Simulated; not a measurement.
# The self-interstitial Ga_i (6-fold void) in GaN (P6_3mc) at charge +3, part 2 of 2

One charge state (+3) of a self-interstitial in GaN (P6_3mc), run in a cell of 72 host atoms with 1 Ga put in.

Plane-wave PAW DFT, r2SCAN and HSE06; relaxation and single points of a defect supercell at fixed charge in a uniform background.

So far. Step 3 (Single point): Under r2SCAN at the first k-point of a 2×2×2 shifted mesh, the highest filled state is spread over 36 of 73 atoms, and the lowest empty one, 3.14 eV above it, is spread over 10 of 73 atoms.

## (4) Geometry, HSE06

Level of this step: plane-wave PAW DFT, HSE06; relaxation of all atoms of a supercell at fixed charge in a uniform background.

A change of functional changes the forces, most of all where a carrier localises, so the structure is relaxed again under HSE06.

The sampling is now one point at (¼, ¼, ¼).

File qp3.hrelax/input.yaml:

```yaml
crystal:
  checkpoint: "../qp3.relax.run"
  host: checkpoint
total_charge: 3
basis:
  ecutwfc: 420
  xc_grid: 2
hamiltonian:
  xc: hse06
kpoints:
  mp_grid: { grid: [1, 1, 1], shift: [0.25, 0.25, 0.25] }
scf:
  occupations: { method: fixed }
  max_iter: 60
output:
  forces: true
  charged_corrections:
    epsilon: [5.84, 5.84, 6.02]
    static_epsilon: [10.1, 10.1, 11.18]
    defect_position: [0.666667, 0.666667, 0.09375]
relax:
  f_tol: 0.03
  max_steps: 40
  escape_saddle: false
checkpoint:
  write: "../qp3.hrelax.run"
  compress: false
  write_wavefunctions: true
  write_every: 100000
```

Run with:

```sh
dft run input.yaml --threads 32 --pin off --max-ram 84787MiB --backend cuda --events-out ev --progress --plain --runs-dir out --max-vram 78GiB
```

Numbers of over 12 decimals in the logs are rounded to 6 here.

What it wrote:

```text
[...]
Warning: kpoints.mp_grid.shift: disabling space-group detection — at a shift other than 0 and half a step a hybrid functional's run that is held to the crystal's symmetry can end above its lowest state, and by default nothing tells of it, so the full k-mesh [...]
[...]
exact exchange: scf.exx.singularity resolves to wigner_seitz, which cuts the screened interaction at the faces of the exchange supercell's Wigner-Seitz cell, so that each pair interacts once, at the shortest of its separations (the periodic images that this [...]
[...]
davidson cushion auto → on  (no smearing: the cushion is to keep the highest requested band from converging to the state above it; pin scf.eigensolver.cushion to override)
[...]
Crystal: 73 atoms, lattice volume = 818.710 Å³
Basis set: ecut = 420 eV, 15995 PW (Γ), exchange–correlation on 128×128×144 points (8 copies of the dense FFT grid, shifted against one another)
[...]
Free energy (F): -153876.115013 eV
[...]
Internal energy: -153876.115013 eV  (E = F + TS)
E sigma→0 (E₀):  -153876.115013 eV
Fermi energy:    8.861918 eV
[...]
--- Forces (eV/Å), atoms counted from 1 ---
  atom   1  Ga     0.00139936    -0.00079857    -0.00113596
  atom   2  Ga     0.00043230     0.00002816     0.00221531
  [... 4 atoms left out ...]
  [... 67 more lines of this table ...]
  max |Σ_I F_I| component: 1.03e-2 eV/Å
[...]
--- Band table (eV) ---
[...]
guard bands above this table: 37 of the run's 402 bands. The solve was not asked for them (output.publish_guard_bands: true or output.eigenvalues: true publishes all)
--- Relaxed structure (4 steps of the walk, 3 accepted, 0 SCFs on fresh bases) ---
  F+E_penalty+E_count = -153876.11501253 eV   max|allowed force component| = 7.418e-3 eV/Å
  atoms:
    - { symbol: Ga, position: [0.222668, 0.110949, 0.251294] }
    - { symbol: Ga, position: [0.111383, 0.222247, 0.496677] }
    [... 4 atoms left out ...]
  [... 67 more lines of this table ...]
```

Elapsed: 21 s, on 1 × NVIDIA GB200 with 32 threads of Arm Neoverse V2, shared host; peak memory 2.6 GiB.

Relaxation path:

| step | energy less that of the first step (eV) | largest force component (eV/Å) |
| --- | --- | --- |
| 1 | 0.0000 | 0.1378 |
| 2 | -0.0035 | 0.0527 |
| 3 | -0.0028 | 0.0929 |
| 4 | -0.0044 | 0.0074 |

Relaxation step 3 was tried and not accepted.

The atoms that moved most (Å):

| atom | dx | dy | dz | length |
| --- | --- | --- | --- | --- |
| N71 | -0.006 | -0.005 | 0.008 | 0.011 |
| N39 | 0.000 | 0.007 | 0.008 | 0.010 |
| N47 | 0.005 | -0.004 | 0.007 | 0.010 |
| Ga73 | 0.000 | 0.000 | -0.009 | 0.009 |
| N68 | 0.000 | -0.006 | -0.004 | 0.007 |
| N60 | -0.004 | 0.002 | -0.005 | 0.007 |
| N36 | 0.005 | 0.002 | -0.004 | 0.007 |
| Ga62 | 0.004 | -0.003 | -0.003 | 0.006 |

The largest force component ends at 0.0074 eV/Å, within the tolerance of 0.03 eV/Å. The energy fell by 0.00 eV.

Neighbours of Ga73 at the end:

| atom | distance (Å) |
| --- | --- |
| N60 | 1.931 |
| N36 | 1.935 |
| N68 | 1.935 |
| Ga62 | 2.410 |
| Ga70 | 2.421 |
| Ga38 | 2.421 |
| N71 | 2.504 |
| N39 | 2.505 |
| N47 | 2.530 |
| Ga65 | 2.555 |
| Ga33 | 2.555 |
| Ga41 | 2.559 |

## (5) Levels and charges at this geometry

This run also reports how far each state near the gap is spread.

File qp3.hyb/input.yaml:

```yaml
crystal:
  checkpoint: "../qp3.hrelax.run"
  host: checkpoint
total_charge: 3
basis:
  ecutwfc: 420
  xc_grid: 2
hamiltonian:
  xc: hse06
kpoints:
  mp_grid: { grid: [1, 1, 1], shift: [0.25, 0.25, 0.25] }
scf:
  occupations: { method: fixed }
  max_iter: 60
output:
  forces: true
  charged_corrections:
    epsilon: [5.84, 5.84, 6.02]
    static_epsilon: [10.1, 10.1, 11.18]
    defect_position: [0.666667, 0.666667, 0.09375]
  eigenvalues: true
  eigenstates: { localisation: true }
checkpoint:
  read: "../qp3.hrelax.run"
  write: "../qp3.hyb.run"
  compress: false
  write_wavefunctions: false
  write_every: 100000
```

What it wrote:

```text
[...]
GPU FFT provider: cuFFT
GPU libraries: cuBLAS 13.8.1, cuFFT 12.4.0, cuSOLVER 12.3.2
[...]
Crystal: 73 atoms, lattice volume = 818.710 Å³
Basis set: ecut = 420 eV, 15995 PW (Γ), exchange–correlation on 128×128×144 points (8 copies of the dense FFT grid, shifted against one another)
Bands: 402, of which v1, the nominal top of the filled ones, is band 329 counted from 1 (328 counted from 0)
Symmetry: 1 space group operations
k-points: 1
[...]
GPU buffer pool allocated for 294912 grid points (all kernels)
GPU transforms: local potential and band sums: pruned to the plane-wave sphere, on 64×64×72
[...]
Exchange kernel: α = 0.2500, screened, ω = 0.2079 Å⁻¹, Wigner–Seitz truncation, v(0) = 874.3708 eV·Å³, q-mesh 1×1×1, nearest image of the exchange supercell L = 9.55 Å, pair-density grid 45×45×50, without the augmentation charges, whose exchange is taken in [...]
Frozen-core exchange: fock
[...]
SCF iter   2: F=-153876.115013 eV  HF=-153876.115013 eV  |Δ(HF+E_count)|=   3.20e-9  Δρ=6.49e-7  dr2=8.13e-9 sched 1.50e-12)  Hψ=992
SCF 1 converged in 2 iterations: F = -153876.115013 eV  dr2 = 8.13e-9
  Residual-converged pass: ⟨swp⟩=2.0  Hψ=812  notcnv=0  max |occ|·‖R‖ = 2.4e-6 eV (tolerance 6.7e-6 eV)  dr2=8.28e-9  dr2_onsite=3.81e-10  max |Δocc| = 0.0e0
[...]
hybrid outer 1: dexx = +2.417e-9 eV, tail = 1.73e-8 eV
[...]
SCF 2 converged in 3 iterations: F = -153876.115013 eV  dr2 = 1.34e-10
[...]
Free energy (F): -153876.115013 eV
[...]
Internal energy: -153876.115013 eV  (E = F + TS)
E sigma→0 (E₀):  -153876.115013 eV
Fermi energy:    8.861916 eV
[...]
--- Forces (eV/Å), atoms counted from 1 ---
  atom   1  Ga     0.00153303    -0.00083707    -0.00083056
  atom   2  Ga     0.00056993    -0.00003786     0.00194339
  [... 4 atoms left out ...]
  [... 67 more lines of this table ...]
  max |Σ_I F_I| component: 5.25e-5 eV/Å
[...]
--- Band table (eV) ---
[...]
```

Elapsed: 7.5 s, on 1 × NVIDIA GB200 with 32 threads; peak memory 2.5 GiB; 38 s of CPU time.

Under HSE06 at one point at (¼, ¼, ¼), the highest filled state is spread over 36 of 73 atoms, and the lowest empty one, 4.12 eV above it, is spread over 10 of 73 atoms.

## (6) Summary of results

```yaml
charge: +3
total_moment: none, the run has no spin polarisation
energy_gained_in_the_first_finished_relaxation_of_this_state_as_set_up: 6.55 eV, from the start as set up
largest_displacement_from_the_places_given_at_the_start_hse06: 0.27 Å, counted against the far atoms
neighbours_of_ga73_hse06: N 1.93, N 1.93, N 1.93, Ga 2.41, Ga 2.42, Ga 2.42 Å
highest_filled_state_at_the_first_k_point_r2scan_2x2x2_shifted_mesh: spread over 36 of 73 atoms
lowest_empty_state_at_the_first_k_point_r2scan_2x2x2_shifted_mesh: 3.14 eV above it, spread over 10 of 73 atoms
highest_filled_state_at_the_first_k_point_hse06_one_point_at: spread over 36 of 73 atoms
lowest_empty_state_at_the_first_k_point_hse06_one_point_at: 4.12 eV above it, spread over 10 of 73 atoms
```

**Reading.** At charge +3 the cell relaxes by 6.55 eV from its start (a figure that depends in part on that start) in its first finished relaxation; after the last one (HSE06) atoms stand up to 0.27 Å from the places given at the start; at the first k-point (r2SCAN, 2×2×2 shifted mesh) the highest filled state is spread over 36 of 73 atoms and the lowest empty one lies 3.14 eV above it. The energy fell by 6.551 eV from the randomly displaced start; against the sites as typed, Ga62 ends farthest off, by 0.26 Å, once the mean shift is taken out. Under HSE06, first to last step the energy falls by 0.004 eV; the largest move, 0.011 Å, is that of N71. Keep in mind (HSE06 results): one k-point off the zone centre stands for the whole zone.

[Logs are printed without paths, hosts, clocks, repeated set-up lines and the standing remarks that a program may print on its own settings, such as how far it seeks lower states.]

[Hosts, paths, dates, database ids (printed as entryN), source tags and the programs' standing remarks are cut or masked in the printed files.]

[A defect's name tells the site on which it was built; relaxed atoms can leave that site.]

[For some hosts the program warned that the k-mesh of the response run may be too coarse for force constants and the static dielectric constant; such warnings are not shown here.]
